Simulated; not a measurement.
**Ti_i (6-fold void) in TiO2 (Pbcn), charge 0**

Aim: the structure, spin and electronic states of Ti_i (6-fold void) in TiO2 (Pbcn) with charge 0. The model is a cell of 96 host atoms with 1 Ti put in.

Program: an electronic-structure code. Level of theory: plane-wave PAW DFT, r2SCAN and PBEsol; relaxation and single points of a defect supercell. Results are calculated unless marked as measured.

## Step 1: Starting point

The cell holds 97 atoms: 33 Ti and 64 O. Its edges and angles: a = 9.092 Å, b = 11.028 Å, c = 9.789 Å, α = 90.0°, β = 90.0°, γ = 90.0°. It derives from TiO2 (space group Pbcn). Nearest the centre at fractional (0.000, 0.309, 0.375): Ti97 at 0.00 Å, O57 at 1.97 Å, O12 at 1.97 Å, O55 at 1.97 Å, O6 at 1.97 Å, O65 at 2.04 Å, O8 at 2.04 Å, Ti1 at 2.30 Å.

The host's dielectric constants go in as inputs: (8.12, 6.56, 7.66) for the electrons alone, (96.87, 32.60, 88.34) with the ions, computed on the host (DFPT, PBEsol, on the r2SCAN cell), and a cell off the functional's own equilibrium shifts the ionic part.

The cell's shortest repeat is 9.1 Å.

The total moment is held at 2 μB.

## Step 2: Relaxing the atoms, r2SCAN

Random displacements of about 0.05 Å break the site symmetry at the start, so that the relaxation can reach a distorted minimum if there is one. Forces are taken at one point at (¼, ¼, ¼). The moment is locked at 2 μB to get this spin state; other moments, where tried, are runs of their own.

The input, q0_M2.relax/input.yaml:

```yaml
crystal:
  lattice:
    - [4.54609151, 0.0, 0.0]
    - [0.0, 5.51384227, 0.0]
    - [0.0, 0.0, 4.89463554]
  atoms:
    - { symbol: Ti, position: [0.5, 0.67581718, 0.75] }
    - { symbol: Ti, position: [0.0, 0.82418282, 0.25] }
    - { symbol: Ti, position: [0.5, 0.32418282, 0.25] }
    - { symbol: Ti, position: [0.0, 0.17581718, 0.75] }
    - { symbol: O, position: [0.72887119, 0.61816223, 0.08083418] }
    - { symbol: O, position: [0.22887119, 0.88183777, 0.91916582] }
    - { symbol: O, position: [0.77112881, 0.88183777, 0.58083418] }
    - { symbol: O, position: [0.27112881, 0.61816223, 0.41916582] }
    - { symbol: O, position: [0.72887119, 0.38183777, 0.58083418] }
    - { symbol: O, position: [0.22887119, 0.11816223, 0.41916582] }
    - { symbol: O, position: [0.77112881, 0.11816223, 0.08083418] }
    - { symbol: O, position: [0.27112881, 0.38183777, 0.91916582] }
  supercell: [2, 2, 2]
  defects: [{ interstitial: { symbol: Ti, position: [0.0, 0.308589, 0.375] } }]
basis:
  ecutwfc: 500
  xc_grid: 2
hamiltonian:
  xc: r2scan
  pseudopotentials: { kind: paw, paw: { folder: soft_1 } }
kpoints:
  mp_grid: { grid: [1, 1, 1], shift: [0.25, 0.25, 0.25] }
magnetization:
  spin_polarized: true
  initial_magnetization: 2
  spin_locking: { lock_magnetization: hard }
scf:
  occupations: { method: fixed }
  max_iter: 100
output:
  forces: true
  charged_corrections: { epsilon: [8.12, 6.56, 7.66], static_epsilon: [96.87, 32.6, 88.34] }
relax:
  f_tol: 0.02
  max_steps: 80
  random_displacement: { amplitude: 0.05, seed: 7650 }
checkpoint:
  write: "../q0_M2.relax.run"
  compress: false
  write_wavefunctions: true
  write_every: 100000
```

Run with:

```
> dft run input.yaml --threads 32 --pin off --max-ram 56524MiB --backend cuda --events-out ev --progress --plain --runs-dir out --max-vram 78GiB
```

Output:

```text
[... repeated set-up lines and file paths are left out, and long positions are rounded to six places ...]
Warning: This run holds its total moment fixed (magnetization.spin_locking.lock_magnetization: hard) and mixes its density by anderson or broyden (scf.mixing.algorithm, typed or taken by auto). Slabs  [...]
Engine: dft, aarch64-unknown-linux-gnu
[...]
Pseudopotential: Ti, paw, valence charge 12, recommended cutoff 500 eV (meta_gga), soft_1/Ti.paw
Pseudopotential: O, paw, valence charge 6, recommended cutoff 500 eV (meta_gga), soft_1/O.paw
Functional definition: r2SCAN
[...]
Crystal: 97 atoms, lattice volume = 981.528 Å³
Basis set: ecut = 500 eV, 24899 PW (Γ), exchange–correlation on 144×162×144 points (8 copies of the dense FFT grid, shifted against one another)
[...]
SCF iter   2: F=—  HF=-119180.621944 eV  |F-HF|=—  |Δ(HF+E_count)|=    1.19e1  Δρ=2.99e-2 (↑2.89e-2 ↓2.99e-2)  dr2=3.08e1  dr2_τ=9.94e-1  dr2_m=8.55e-1  M=2.000 μB ∫|m|=2.612 μB  β_m=1.20  ethr=3.10e- [...]
[...]
SCF iter  14: F=-119182.879980 eV  HF=-119182.879979 eV  |F-HF|=1.69e-6  |Δ(HF+E_count)|=   6.22e-6  Δρ=1.65e-5 (↑1.65e-5 ↓1.58e-5)  dr2=5.94e-6  dr2_τ=1.44e-7  dr2_m=1.05e-7  M=2.000 μB ∫|m|=2.305 μB [...]
SCF 1 converged in 14 iterations: F = -119182.879980 eV  dr2 = 5.94e-6
[...]
relax step   1: F+E_penalty+E_count = -119182.87998022 eV  Δ(F+E_penalty+E_count) = +0.000e0 eV  max|allowed force component| = 6.163e0 eV/Å  Δτ_max = 0.0000 Å  (14 SCF iters, dr2 threshold 1.00e-5 eV [...]
[... the SCF cycles and remarks between the steps are left out from here to the last step ...]
relax step   9: F+E_penalty+E_count = -119187.16902604 eV  Δ(F+E_penalty+E_count) = -7.286e-4 eV  max|allowed force component| = 4.181e-2 eV/Å  Δτ_max = 0.0068 Å  (11 SCF iters, accepted)
[...]
relax step  10: F+E_penalty+E_count = -119187.16978681 eV  Δ(F+E_penalty+E_count) = -7.608e-4 eV  max|allowed force component| = 1.062e-2 eV/Å  Δτ_max = 0.0037 Å  (11 SCF iters, accepted)
[...]
SCF converged after 2 iterations
[...]
```

It took 20 s on 1 × NVIDIA GB200 with 32 threads of Arm Neoverse V2, shared host; peak memory 2.9 GiB.

The steps of the relaxation:

| step | energy less that of the first step (eV) | largest force component (eV/Å) |
| --- | --- | --- |
| 1 | 0.0000 | 6.1627 |
| 2 | -3.2489 | 2.6185 |
| 3 | -4.1575 | 0.4886 |
| 4 | -4.1961 | 0.4379 |
| 5 | -4.2760 | 0.1496 |
| 6 | -4.2329 | 0.5733 |
| 7 | -4.2780 | 0.1967 |
| 8 | -4.2883 | 0.0362 |
| 9 | -4.2890 | 0.0418 |
| 10 | -4.2898 | 0.0106 |

Relaxation step 6 was tried and not accepted.

The atoms that moved most (Å, from the sites as typed, ahead of the random displacement, the mean shift of all atoms taken out):

| atom | dx | dy | dz | length |
| --- | --- | --- | --- | --- |
| Ti4 | -0.002 | -0.266 | 0.001 | 0.266 |
| Ti49 | -0.249 | -0.059 | -0.034 | 0.258 |
| Ti1 | 0.247 | -0.053 | 0.029 | 0.255 |
| Ti2 | -0.027 | 0.116 | -0.097 | 0.154 |
| Ti14 | 0.028 | 0.107 | 0.081 | 0.137 |
| Ti50 | -0.037 | 0.049 | -0.066 | 0.091 |
| O56 | -0.069 | -0.015 | -0.057 | 0.091 |
| O17 | 0.071 | -0.017 | 0.051 | 0.089 |

The largest force component ends at 0.0106 eV/Å, within the tolerance of 0.02 eV/Å. The energy fell by 4.29 eV, counted from the randomly displaced start.

Neighbours of Ti97 at the end:

| atom | distance (Å) |
| --- | --- |
| O12 | 1.966 |
| O57 | 1.970 |
| O55 | 1.980 |
| O6 | 1.985 |
| O8 | 1.999 |
| O65 | 1.999 |
| Ti1 | 2.538 |
| Ti49 | 2.539 |

## Step 3: Single point on the relaxed structure

Defect states can disperse in a cell of this size, so the energy is taken again at a 2×2×2 shifted mesh, on the relaxed structure. This run also reports how far each state near the gap is spread, and the spin density at the nuclei.

The sampling is now a 2×2×2 shifted mesh.

The input, q0_M2.point/input.yaml:

```yaml
crystal:
  checkpoint: "../q0_M2.relax.run"
  host: checkpoint
basis:
  ecutwfc: 500
  xc_grid: 2
hamiltonian:
  xc: r2scan
  pseudopotentials: { kind: paw, paw: { folder: soft_1 } }
kpoints:
  mp_grid: { grid: [2, 2, 2], shift: [0.5, 0.5, 0.5] }
magnetization:
  spin_polarized: true
  initial_magnetization: 2
  spin_locking: { lock_magnetization: hard }
scf:
  occupations: { method: fermi_dirac, width: 0.01 }
  max_iter: 100
output:
  forces: true
  eigenvalues: true
  charged_corrections:
    epsilon: [8.12, 6.56, 7.66]
    static_epsilon: [96.87, 32.6, 88.34]
    defect_position: [0.0, 0.308589, 0.375]
  eigenstates: { localisation: true }
  populations: true
  efg: {}
  band_densities: [{ bands: [v1, v1] }, { bands: [c1, c1] }]
  write_density: true
  write_potential: true
  volumetric_format: npy
checkpoint:
  read: "../q0_M2.relax.run"
  write: "../q0_M2.point.run"
  compress: false
  write_wavefunctions: false
  write_every: 100000
```

Output:

```text
[...]
crystal.checkpoint: the structure is that of <dir>, a `relax` run, at its step 10: its result, under r2scan at a charge of 0 e; 97 atoms read, 0 with a starting moment; crystal.structure_sha256 for th [...]
[...]
Crystal: 97 atoms, lattice volume = 981.528 Å³
Basis set: ecut = 500 eV, 24899 PW (Γ), exchange–correlation on 144×162×144 points (8 copies of the dense FFT grid, shifted against one another)
Bands: 488, of which v1, the nominal top of the filled ones, is band 390 counted from 1 (389 counted from 0)
[...]
k-points: 4 of 8 (time reversal used)
[...]
SCF iter   1: F=—  HF=-119187.170143 eV  |F-HF|=—  |Δ(HF+E_count)|=         —  Δρ=7.90e-4 (↑7.90e-4 ↓1.49e-4)  dr2=1.07e-2  dr2_τ=1.43e-4  dr2_m=1.38e-3  M=2.000 μB ∫|m|=2.571 μB  β_m=1.20  ethr=1.42e [...]
[...]
SCF 1 converged in 11 iterations: F = -119187.178114 eV  dr2 = 4.55e-8
[...]
SCF converged after 11 iterations
[...]
--- Löwdin populations: 97 sites ---
[...]
spilling = 0.003226 (of n_electrons = 780.000000)
--- Band densities, each state counted as filled ---
[...]
```

It took 14 s on 1 × NVIDIA GB200 with 32 threads; peak memory 3.5 GiB; 3.1 min of CPU time.

Under r2SCAN at a 2×2×2 shifted mesh the largest force component on this structure is 0.07 eV/Å.

From eigenstates.tsv, first k-point; energies on the run's zero. The participation number counts the atoms that a state is spread over, of 97; bands count from 0.

| spin | band | energy (eV) | occupation | participation | largest share on | share |
| --- | --- | --- | --- | --- | --- | --- |
| down | 383 | 8.592 | 1.00 | 48.4 | O24 | 0.05 |
| down | 384 | 8.609 | 1.00 | 46.0 | O53 | 0.05 |
| down | 385 | 8.635 | 1.00 | 48.8 | O31 | 0.04 |
| down | 386 | 8.643 | 1.00 | 39.9 | O43 | 0.05 |
| down | 387 | 8.720 | 1.00 | 55.9 | O82 | 0.03 |
| down | 388 | 11.514 | 1.00 | 10.5 | Ti97 | 0.23 |
| down | 389 | 12.078 | 0.00 | 29.6 | Ti85 | 0.07 |
| down | 390 | 12.099 | 0.00 | 27.4 | Ti26 | 0.08 |
| down | 391 | 12.139 | 0.00 | 36.4 | Ti50 | 0.07 |
| down | 392 | 12.147 | 0.00 | 39.6 | Ti27 | 0.06 |
| down | 393 | 12.184 | 0.00 | 31.8 | Ti3 | 0.07 |
| up | 385 | 8.636 | 1.00 | 49.5 | O31 | 0.04 |
| up | 386 | 8.645 | 1.00 | 40.6 | O43 | 0.05 |
| up | 387 | 8.723 | 1.00 | 56.0 | O82 | 0.03 |
| up | 388 | 11.309 | 1.00 | 9.8 | Ti97 | 0.21 |
| up | 389 | 11.663 | 1.00 | 11.7 | Ti97 | 0.17 |
| up | 390 | 11.946 | 0.99 | 16.1 | Ti2 | 0.14 |
| up | 391 | 12.046 | 0.01 | 30.5 | Ti38 | 0.07 |
| up | 392 | 12.064 | 0.00 | 32.7 | Ti74 | 0.07 |
| up | 393 | 12.105 | 0.00 | 37.5 | Ti52 | 0.05 |
| up | 394 | 12.132 | 0.00 | 33.2 | Ti88 | 0.08 |
| up | 395 | 12.152 | 0.00 | 38.7 | Ti3 | 0.05 |

Under r2SCAN at the first k-point of a 2×2×2 shifted mesh, the highest filled state is spin up, spread over 16 of 97 atoms, and the lowest empty one, 0.10 eV above it, is spin up, spread over 30 of 97 atoms.

The largest moments in the atoms' spheres: Ti4 0.29, Ti2 0.24, Ti14 0.22, Ti97 0.16, Ti40 0.13, Ti39 0.03 μB.

Contact couplings A = (2/3) μ0 ge μB gN μN ρs / (2S h), for each element's most abundant magnetic isotope:

| atom | isotope | distance from the centre (Å) | contact spin density (e/Å³) | A (MHz) |
| --- | --- | --- | --- | --- |
| Ti4 | 47Ti | 2.70 | -0.383 | 7.2 |
| Ti2 | 47Ti | 2.84 | -0.314 | 5.9 |
| Ti14 | 47Ti | 2.82 | -0.302 | 5.6 |
| Ti97 | 47Ti | 0.03 | -0.275 | 5.1 |
| Ti40 | 47Ti | 5.77 | -0.161 | 3.0 |
| O24 | 17O | 4.44 | 0.0250 | -1.1 |
| O69 | 17O | 4.43 | 0.0243 | -1.1 |
| O65 | 17O | 2.00 | -0.0230 | 1.0 |
| O53 | 17O | 3.51 | -0.0211 | 0.9 |
| O93 | 17O | 5.99 | -0.0203 | 0.9 |

## Step 4: Single point on the relaxed structure, PBEsol

PBEsol on the same structure is run to see how far the result rests on the functional, though not on the errors that semilocal functionals share; the sampling changes too, to one point at (¼, ¼, ¼), so differences hold both changes. This run also reports how far each state near the gap is spread, and the spin density at the nuclei.

The sampling is now one point at (¼, ¼, ¼).

q0_M2.pbesol/input.yaml, as its differences from q0_M2.point/input.yaml of step 3:

```diff
@@ -4,9 +4,9 @@
 basis:
-  ecutwfc: 500
+  ecutwfc: 420
   xc_grid: 2
 hamiltonian:
-  xc: r2scan
-  pseudopotentials: { kind: paw, paw: { folder: soft_1 } }
+  xc: pbesol
+  pseudopotentials: { kind: paw, paw: { folder: soft_1 }, xc_functional: pbe }
 kpoints:
-  mp_grid: { grid: [2, 2, 2], shift: [0.5, 0.5, 0.5] }
+  mp_grid: { grid: [1, 1, 1], shift: [0.25, 0.25, 0.25] }
 magnetization:
@@ -33,4 +33,3 @@
 checkpoint:
-  read: "../q0_M2.relax.run"
-  write: "../q0_M2.point.run"
+  write: "../q0_M2.pbesol.run"
   compress: false
```

Output:

```text
[...]
Crystal: 97 atoms, lattice volume = 981.528 Å³
Basis set: ecut = 420 eV, 19195 PW (Γ), exchange–correlation on 128×150×144 points (8 copies of the dense FFT grid, shifted against one another)
Bands: 488, of which v1, the nominal top of the filled ones, is band 390 counted from 1 (389 counted from 0)
[...]
SCF iter   2: F=—  HF=-117672.304575 eV  |F-HF|=—  |Δ(HF+E_count)|=    7.19e0  Δρ=2.57e-2 (↑2.57e-2 ↓2.14e-2)  dr2=2.34e1  dr2_m=2.99e-1  M=2.000 μB ∫|m|=2.203 μB  β_m=0.32  ethr=3.10e-3  ⟨swp⟩=2.0  H [...]
[...]
SCF iter   5: F=—  HF=-117669.859956 eV  |F-HF|=—  |Δ(HF+E_count)|=   2.35e-1  Δρ=6.49e-3 (↑6.49e-3 ↓3.14e-3)  dr2=1.34e0  dr2_m=5.94e-2  M=2.000 μB ∫|m|=2.271 μB  β_m=0.47  ethr=5.37e-4  ⟨swp⟩=3.0  H [...]
SCF iter   6: F=—  HF=-117669.818374 eV  |F-HF|=—  |Δ(HF+E_count)|=   4.16e-2  Δρ=2.98e-3 (↑2.98e-3 ↓1.81e-3)  dr2=2.94e-1  dr2_m=1.04e-2  M=2.000 μB ∫|m|=2.282 μB  β_m=0.49  ethr=1.72e-4  ⟨swp⟩=6.0   [...]
[...]
SCF 1 converged in 19 iterations: F = -117669.848060 eV  dr2 = 2.22e-8
[...]
SCF converged after 19 iterations
[...]
--- Löwdin populations: 97 sites ---
[...]
spilling = 0.003300 (of n_electrons = 780.000000)
--- Band densities, each state counted as filled ---
[...]
```

Elapsed: 7.1 s, on 1 × NVIDIA GB200 with 32 threads; peak memory 2 GiB.

Under PBEsol at one point at (¼, ¼, ¼) the largest force component on this structure is 0.23 eV/Å, so it isn't at rest in these settings.

Under PBEsol at one point at (¼, ¼, ¼), the highest filled state is spin up, spread over 28 of 97 atoms, and the lowest empty one, 0.06 eV above it, is spin up, spread over 33 of 97 atoms.

The largest moments in the atoms' spheres: Ti4 0.23, Ti97 0.19, Ti2 0.15, Ti14 0.14, Ti40 0.11, Ti15 0.03 μB.

Contact couplings A = (2/3) μ0 ge μB gN μN ρs / (2S h), for each element's most abundant magnetic isotope:

| atom | isotope | distance from the centre (Å) | contact spin density (e/Å³) | A (MHz) |
| --- | --- | --- | --- | --- |
| Ti4 | 47Ti | 2.70 | -0.274 | 5.1 |
| Ti97 | 47Ti | 0.03 | -0.208 | 3.9 |
| Ti2 | 47Ti | 2.84 | -0.135 | 2.5 |
| Ti14 | 47Ti | 2.82 | -0.118 | 2.2 |
| Ti3 | 47Ti | 3.70 | 0.0942 | -1.8 |

From the caveats of place-levels on the r2SCAN run of this state at a 2×2×2 shifted mesh, each cut to its opening words:

- charge 0 (2 μB): its displacements don't fall off away from the defect: farther atoms stand 0.015 Å off the host's places
- charge 0 (2 μB): flagged: stability check not made

## Step 5: What came out

```yaml
charge: 0
total_moment: 2.00 μB, locked in the input
energy_gained_in_the_first_finished_relaxation_of_this_state_as_set_up: 4.29 eV, from the start as set up
largest_displacement_from_the_places_given_at_the_start_r2scan: 0.27 Å
neighbours_of_ti97_r2scan: O 1.97, O 1.97, O 1.98, O 1.98, O 2.00, O 2.00 Å
highest_filled_state_at_the_first_k_point_r2scan_2x2x2_shifted_mesh: spin up, spread over 16 of 97 atoms
lowest_empty_state_at_the_first_k_point_r2scan_2x2x2_shifted_mesh: 0.10 eV above it, spin up, spread over 30 of 97 atoms
largest_moment_in_an_atom_s_sphere_r2scan_2x2x2_shifted_mesh: 0.29 μB on Ti4
largest_contact_hyperfine_coupling_r2scan_2x2x2_shifted_mesh: 7.2 MHz (47Ti, Ti4)
highest_filled_state_at_the_first_k_point_pbesol_one_point_at: spin up, spread over 28 of 97 atoms
lowest_empty_state_at_the_first_k_point_pbesol_one_point_at: 0.06 eV above it, spin up, spread over 33 of 97 atoms
largest_moment_in_an_atom_s_sphere_pbesol_one_point_at: 0.23 μB on Ti4
```

What this shows: At charge 0 the cell relaxes by 4.29 eV from its start (a figure that depends in part on that start) in its first finished relaxation; after the last one (r2SCAN) atoms stand up to 0.27 Å from the places given at the start; at the first k-point (r2SCAN, 2×2×2 shifted mesh) the highest filled state is spread over 16 of 97 atoms and the lowest empty one lies 0.10 eV above it. place-levels (r2SCAN) holds charge 0 at 2 μB (lowest) and 0 μB (0.08 eV over the lowest), and puts (+1/0) at 3.09 eV above the valence top, with a gap of 3.05 eV. The energy fell by 4.290 eV from the randomly displaced start; against the sites as typed, Ti4 ends farthest off, by 0.27 Å, once the mean shift is taken out. Under PBEsol the spin or a carrier reads as spread out; as far as it is, those hyperfine couplings shrink as the cell grows and aren't those of a centre alone. Keep in mind (r2SCAN results): r2SCAN makes the gap too small and tends to spread out bound carriers.

[Logs are printed without paths, hosts, clocks, repeated set-up lines and the standing remarks that a program may print on its own settings, such as how far it seeks lower states.]

[Hosts, paths, dates, database ids (printed as entryN), source tags and the programs' standing remarks are cut or masked in the printed files.]

[A defect's name tells the site on which it was built; relaxed atoms can leave that site.]

[For some hosts the program warned that the k-mesh of the response run may be too coarse for force constants and the static dielectric constant; such warnings are not shown here.]
